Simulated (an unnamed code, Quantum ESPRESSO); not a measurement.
# WN2 (P-6m2): zone-centre phonons

Wanted: the vibrations of WN2 (P-6m2) at Γ, by two programs.

Program: Quantum ESPRESSO 7.5. Level of theory: DFT LDA, scalar-relativistic, plane waves, PseudoDojo norm-conserving pseudopotentials. Results are calculated unless marked as measured.

## Step 1: The structure

Symmetry: P-6m2, No. 187, hexagonal system. The conventional cell has a = 2.916 Å, b = 2.916 Å, c = 3.901 Å, α = 90.00°, β = 90.00°, γ = 120.00°. W has 6 N at 2.09 Å nearest. Nearest to N lie 1 N at 1.42 Å and 3 W at 2.09 Å. Farther neighbours and most contacts between anions are not listed.

Coordinates:

```
CELL_PARAMETERS angstrom
2.91641 0.00000 0.00000
-1.45821 2.52569 0.00000
0.00000 0.00000 3.90111
ATOMIC_POSITIONS crystal
W 0.66667 0.33333 0.50000
N 0.00000 0.00000 0.81825
N 0.00000 0.00000 0.18175
```

## Step 2: A probe with smearing

A cheap run with smearing and empty bands tells whether the crystal has a gap, which decides between fixed occupations and smearing later on.

Input file probe.in:

```
 &control
    calculation='scf',
    prefix='x',
    outdir='./tmp',
    pseudo_dir='./pseudo',
    tprnfor=.true.,
    tstress=.true.,
    verbosity='high',
 /
 &system
    ibrav=4,
    celldm(1)=5.51121942,
    celldm(3)=1.33763992,
    nat=3,
    ntyp=2,
    ecutwfc=72.0,
    occupations='smearing',
    smearing='gaussian',
    degauss=0.01,
 /
 &electrons
    conv_thr=1.0d-07,
    mixing_beta=0.7,
    electron_maxstep=100,
 /
ATOMIC_SPECIES
 W     183.8400  W.upf
 N      14.0070  N.upf
ATOMIC_POSITIONS crystal
 W      0.666666670   0.333333330   0.500000000
 N      0.000000000   0.000000000   0.818249040
 N      0.000000000   0.000000000   0.181750960
K_POINTS automatic
 9 9 6 0 0 0
```

Started as:

```console
$ OMP_NUM_THREADS=1 mpirun -n 4 pw.x -nk 4 -in probe.in > probe.out
```

What it wrote:

```text
[banners, grids, parts of the stress and lines that vanish by symmetry left out]
Program PWSCF v.7.5
     bravais-lattice index     =            4
     lattice parameter (alat)  =       5.5112  a.u.
[...]
kinetic-energy cutoff     =      72.0000  Ry
     charge density cutoff     =     288.0000  Ry
     scf convergence threshold =      1.0E-07
[...]
Exchange-correlation= SLA  PW   NOGX NOGC
                           (   1   4   0   0   0   0   0)
[...]
12 Sym. Ops. (no inversion) found
[...]
(     0          1          0      )
                  (     0          0          1      )
[...]
(  0.0000000  1.0000000  0.0000000 )
                  (  0.0000000  0.0000000  1.0000000 )
[...]
(     1          1          0      )
                  (     0          0         -1      )
[...]
(    -1          0          0      )
                  (     0          0          1      )
[...]
( -0.8660254 -0.5000000  0.0000000 )
                  (  0.0000000  0.0000000  1.0000000 )
[...]
number of k points=    48  Gaussian smearing, width (Ry)=  0.0100
[...]
End of self-consistent calculation
[...]
the Fermi energy is    17.8755 ev
!    total energy              =    -193.42048741 Ry
[...]
convergence has been achieved in   8 iterations
[...]
atom    1 type  1   force =     0.00000000    0.00000000    0.00000000
     atom    2 type  2   force =     0.00000000    0.00000000   -0.00539168
     atom    3 type  2   force =     0.00000000    0.00000000    0.00539168
[...]
Total force =     0.007625     Total SCF correction =     0.000058
[...]
total   stress  (Ry/bohr**3)                   (kbar)     P=     -138.90
[...]
XML data file, charge density, pseudopotentials, collected wavefunctions

   JOB DONE.
```

Elapsed: 4.8 s, on 4 MPI ranks of Arm Neoverse V2, shared host.

Numbers from this step:

```yaml
volume_per_atom: 9.578 Å³
pressure: -13.89 GPa
gap_on_the_k_mesh: 1.260 eV
```

A gap of 1.3 eV opens on this mesh, so the crystal is taken as an insulator; the start stands at -14 GPa.

## Step 3: Relaxing the cell and atoms

The harmonic expansion starts where the forces on the atoms vanish, and stress shifts the frequencies, so cell and atoms are relaxed with tight thresholds.

Input file relax.in:

```
 &control
    calculation='vc-relax',
    prefix='x',
    outdir='./tmp',
    pseudo_dir='./pseudo',
    tprnfor=.true.,
    tstress=.true.,
    forc_conv_thr=2.0d-05,
    etot_conv_thr=1.0d-07,
    nstep=40,
 /
 &system
    ibrav=4,
    celldm(1)=5.51121942,
    celldm(3)=1.33763992,
    nat=3,
    ntyp=2,
    ecutwfc=72.0,
    occupations='fixed',
    nbnd=14,
 /
 &electrons
    conv_thr=1.0d-11,
    mixing_beta=0.7,
    electron_maxstep=100,
 /
 &ions
 /
 &cell
    press_conv_thr=0.1,
 /
ATOMIC_SPECIES
 W     183.8400  W.upf
 N      14.0070  N.upf
ATOMIC_POSITIONS crystal
 W      0.666666670   0.333333330   0.500000000
 N      0.000000000   0.000000000   0.818249040
 N      0.000000000   0.000000000   0.181750960
K_POINTS automatic
 9 9 6 0 0 0
```

Started as:

```console
$ OMP_NUM_THREADS=1 mpirun -n 4 pw.x -nk 4 -in relax.in > relax.out
```

What it wrote:

```text
[banners, grids, parts of the stress and lines that vanish by symmetry left out]
[banner, memory and clock lines left out]
Program PWSCF v.7.5

[...]
kinetic-energy cutoff     =      72.0000  Ry
     charge density cutoff     =     288.0000  Ry
     scf convergence threshold =      1.0E-11
[...]
energy convergence thresh.=      1.0E-07
     force convergence thresh. =      2.0E-05
     press convergence thresh. =      1.0E-01
     Exchange-correlation= SLA  PW   NOGX NOGC
                           (   1   4   0   0   0   0   0)
[...]
12 Sym. Ops. (no inversion) found
[...]
number of k points=    48
[...]
End of self-consistent calculation
[...]
highest occupied, lowest unoccupied level (ev):    17.2953   18.5557
!    total energy              =    -193.42048741 Ry
[...]
convergence has been achieved in  14 iterations
[...]
atom    1 type  1   force =    -0.00000000   -0.00000000    0.00000000
     atom    2 type  2   force =     0.00000000    0.00000000   -0.00540085
     atom    3 type  2   force =    -0.00000000   -0.00000000    0.00540085
     Total force =     0.007638     Total SCF correction =     0.000001
[...]
total   stress  (Ry/bohr**3)                   (kbar)     P=     -138.91
[...]
number of bfgs steps    =   0
[...]
CELL_PARAMETERS (alat=  5.51121942)
[...]
ATOMIC_POSITIONS (crystal)
W                0.6666666700        0.3333333300        0.5000000000
N                0.0000000000        0.0000000000        0.8175164264
N               -0.0000000000       -0.0000000000        0.1824835736
[...]
New effective cutoffs (rho, wfc):  302.11   75.58
[...]
End of self-consistent calculation
[...]
highest occupied, lowest unoccupied level (ev):    18.9219   20.2626
!    total energy              =    -193.42021154 Ry
[...]
convergence has been achieved in   8 iterations
[...]
atom    1 type  1   force =     0.00000000    0.00000000    0.00000000
     atom    2 type  2   force =     0.00000000    0.00000000    0.01322419
     atom    3 type  2   force =    -0.00000000    0.00000000   -0.01322419
     Total force =     0.018702     Total SCF correction =     0.000002
[...]
total   stress  (Ry/bohr**3)                   (kbar)     P=      162.45
[...]
number of bfgs steps    =   1
[...]
CELL_PARAMETERS (alat=  5.51121942)
[...]
ATOMIC_POSITIONS (crystal)
W                0.6666666700        0.3333333300        0.5000000000
[...]
New effective cutoffs (rho, wfc):  294.76   73.72
[...]
End of self-consistent calculation
[...]
highest occupied, lowest unoccupied level (ev):    18.0751   19.3754
!    total energy              =    -193.42380468 Ry
[...]
convergence has been achieved in   8 iterations
[...]
atom    1 type  1   force =     0.00000000    0.00000000   -0.00000000
     atom    2 type  2   force =    -0.00000000   -0.00000000    0.00297267
     atom    3 type  2   force =     0.00000000    0.00000000   -0.00297267
     Total force =     0.004204     Total SCF correction =     0.000005
[...]
total   stress  (Ry/bohr**3)                   (kbar)     P=       -3.64
[...]
number of bfgs steps    =   1
[...]
CELL_PARAMETERS (alat=  5.51121942)
[...]
ATOMIC_POSITIONS (crystal)
[...]
End of self-consistent calculation
[...]
highest occupied, lowest unoccupied level (ev):    18.1552   19.4779
!    total energy              =    -193.42393758 Ry
[...]
convergence has been achieved in   8 iterations
[...]
atom    1 type  1   force =     0.00000000    0.00000000    0.00000000
     atom    2 type  2   force =     0.00000000    0.00000000   -0.00149169
     atom    3 type  2   force =     0.00000000    0.00000000    0.00149169
     Total force =     0.002110     Total SCF correction =     0.000002
[...]
total   stress  (Ry/bohr**3)                   (kbar)     P=        0.52
[...]
number of bfgs steps    =   3
[...]
CELL_PARAMETERS (alat=  5.51121942)
[...]
ATOMIC_POSITIONS (crystal)
[...]
New effective cutoffs (rho, wfc):  296.04   74.13
[...]
End of self-consistent calculation
[...]
highest occupied, lowest unoccupied level (ev):    18.1462   19.4803
!    total energy              =    -193.42393933 Ry
[...]
convergence has been achieved in   7 iterations
[...]
atom    1 type  1   force =    -0.00000000   -0.00000000    0.00000000
     atom    2 type  2   force =     0.00000000   -0.00000000    0.00001207
     atom    3 type  2   force =    -0.00000000    0.00000000   -0.00001207
     Total force =     0.000017     Total SCF correction =     0.000001
[...]
total   stress  (Ry/bohr**3)                   (kbar)     P=       -0.04
[...]
number of bfgs steps    =   4
[...]
small trust_radius: resetting bfgs history
[...]
CELL_PARAMETERS (alat=  5.51121942)
[...]
ATOMIC_POSITIONS (crystal)
[...]
New effective cutoffs (rho, wfc):  296.04   74.13
[...]
End of self-consistent calculation
[...]
highest occupied, lowest unoccupied level (ev):    18.1466   19.4806
!    total energy              =    -193.42393933 Ry
[...]
convergence has been achieved in   5 iterations
[...]
atom    1 type  1   force =    -0.00000000   -0.00000000    0.00000000
     atom    2 type  2   force =     0.00000000   -0.00000000   -0.00000567
     atom    3 type  2   force =     0.00000000    0.00000000    0.00000567
     Total force =     0.000008     Total SCF correction =     0.000000
[...]
total   stress  (Ry/bohr**3)                   (kbar)     P=        0.04
[...]
bfgs converged in   7 scf cycles and   5 bfgs steps
[...]
End of BFGS Geometry Optimization
     Final enthalpy           =    -193.4239393335 Ry
     File ./tmp/x.bfgs deleted, as requested
[...]
CELL_PARAMETERS (alat=  5.51121942)
[...]
ATOMIC_POSITIONS (crystal)
[...]
N                0.0000000000        0.0000000000        0.8186913075
N                0.0000000000        0.0000000000        0.1813086925
[...]
Final scf calculation at the relaxed structure.
[...]
kinetic-energy cutoff     =      72.0000  Ry
     charge density cutoff     =     288.0000  Ry
     scf convergence threshold =      1.0E-13
[...]
press convergence thresh. =      1.0E-01
     Exchange-correlation= SLA  PW   NOGX NOGC
                           (   1   4   0   0   0   0   0)
[...]
12 Sym. Ops. (no inversion) found
[...]
number of k points=    48
[...]
c_bands:  2 eigenvalues not converged
     c_bands:  1 eigenvalues not converged
[...]
End of self-consistent calculation
[...]
highest occupied, lowest unoccupied level (ev):    18.1468   19.4812
!    total energy              =    -193.42354939 Ry
[...]
convergence has been achieved in  16 iterations
[...]
atom    1 type  1   force =     0.00000000    0.00000000    0.00000000
     atom    2 type  2   force =     0.00000000   -0.00000000    0.00012124
     atom    3 type  2   force =    -0.00000000   -0.00000000   -0.00012124
     Total force =     0.000171     Total SCF correction =     0.000000
[...]
total   stress  (Ry/bohr**3)                   (kbar)     P=       -2.38
[...]
XML data file, charge density, pseudopotentials, collected wavefunctions
```

Elapsed: 38 s, on 4 MPI ranks.

Step by step:

```tsv
step	energy less that of the first step (eV)	largest force (eV/Å)	pressure (GPa)	volume (Å³)
1	0.0000	0.1389	-13.89	28.74
2	0.0038	0.3400	16.24	26.75
3	-0.0451	0.0764	-0.36	27.75
4	-0.0468	0.0994	0.01	27.68
5	-0.0469	0.0384	0.05	27.67
6	-0.0470	0.0003	0.00	27.68
7	-0.0470	0.0001	0.00	27.68
8	-0.0417	0.0031	-0.24	27.68
```

```tsv
conventional cell, symmetrised	before	after	change
a (Å)	2.916	2.874	-1.5 %
b (Å)	2.916	2.874	-1.5 %
c (Å)	3.901	3.869	-0.8 %
volume (Å³/atom)	9.58	9.23	-3.7 %
```

The relaxed structure:

```
W N
1.0
     2.87408    0.00000    0.00000
    -1.43704    2.48903    0.00000
     0.00000    0.00000    3.86895
W N
1 2
Direct
  0.66667 0.33333 0.50000
  0.00000 0.00000 0.81869
  0.00000 0.00000 0.18131
```

The last row of the table of steps is pw.x's closing run on a basis chosen anew for the final cell, so its energy can jump.

Read from the output:

```yaml
volume_per_atom: 9.226 Å³
pressure: -0.2383 GPa
gap_on_the_k_mesh: 1.334 eV
```

The volume changes by -3.7 % from the cell with which this run began.

## Step 4: Self-consistent run for the response

The response is built on this ground state, so it is converged far tighter than an energy would need. With a gap, occupations are fixed, which also allows the response to an electric field.

Input file scf.in:

```
 &control
    calculation='scf',
    prefix='x',
    outdir='./tmp',
    pseudo_dir='./pseudo',
    tprnfor=.true.,
    tstress=.true.,
 /
 &system
    ibrav=4,
    celldm(1)=5.43123326,
    celldm(3)=1.34615173,
    nat=3,
    ntyp=2,
    ecutwfc=72.0,
    occupations='fixed',
    nbnd=14,
 /
 &electrons
    conv_thr=1.0d-12,
    mixing_beta=0.7,
    electron_maxstep=100,
 /
ATOMIC_SPECIES
 W     183.8400  W.upf
 N      14.0070  N.upf
ATOMIC_POSITIONS crystal
 W      0.666666667   0.333333333   0.500000000
 N      0.000000000   0.000000000   0.818691308
 N      0.000000000   0.000000000   0.181308692
K_POINTS automatic
 9 9 6 0 0 0
```

Started as:

```console
$ OMP_NUM_THREADS=1 mpirun -n 4 pw.x -nk 4 -in scf.in > scf.out
```

What it wrote:

```text
[banners, grids, parts of the stress and lines that vanish by symmetry left out]
[banner, memory and clock lines left out]
Program PWSCF v.7.5

[...]
kinetic-energy cutoff     =      72.0000  Ry
     charge density cutoff     =     288.0000  Ry
     scf convergence threshold =      1.0E-12
[...]
Exchange-correlation= SLA  PW   NOGX NOGC
                           (   1   4   0   0   0   0   0)
[...]
12 Sym. Ops. (no inversion) found
[...]
number of k points=    48
[...]
End of self-consistent calculation
[...]
highest occupied, lowest unoccupied level (ev):    18.1468   19.4812
!    total energy              =    -193.42354939 Ry
[...]
convergence has been achieved in  16 iterations
[...]
atom    1 type  1   force =     0.00000000    0.00000000    0.00000000
     atom    2 type  2   force =    -0.00000000    0.00000000    0.00012122
     atom    3 type  2   force =     0.00000000   -0.00000000   -0.00012122
     Total force =     0.000171     Total SCF correction =     0.000001
[...]
total   stress  (Ry/bohr**3)                   (kbar)     P=       -2.38
[...]
XML data file, charge density, pseudopotentials, collected wavefunctions
```

The job ended after 8 s (4 MPI ranks).

The cell stands at -0.24 GPa, close enough for stiff modes, while soft ones can move.

(Continued in part 2 of 3.)

[Host names and launcher messages were left out of these logs when they were recorded.]

[Logs are printed without paths, hosts, clocks, repeated set-up lines and the standing remarks that a program may print on its own settings, such as how far it seeks lower states.]

[Hosts, paths, dates, database ids (printed as entryN), source tags and the programs' standing remarks are cut or masked in the printed files.]
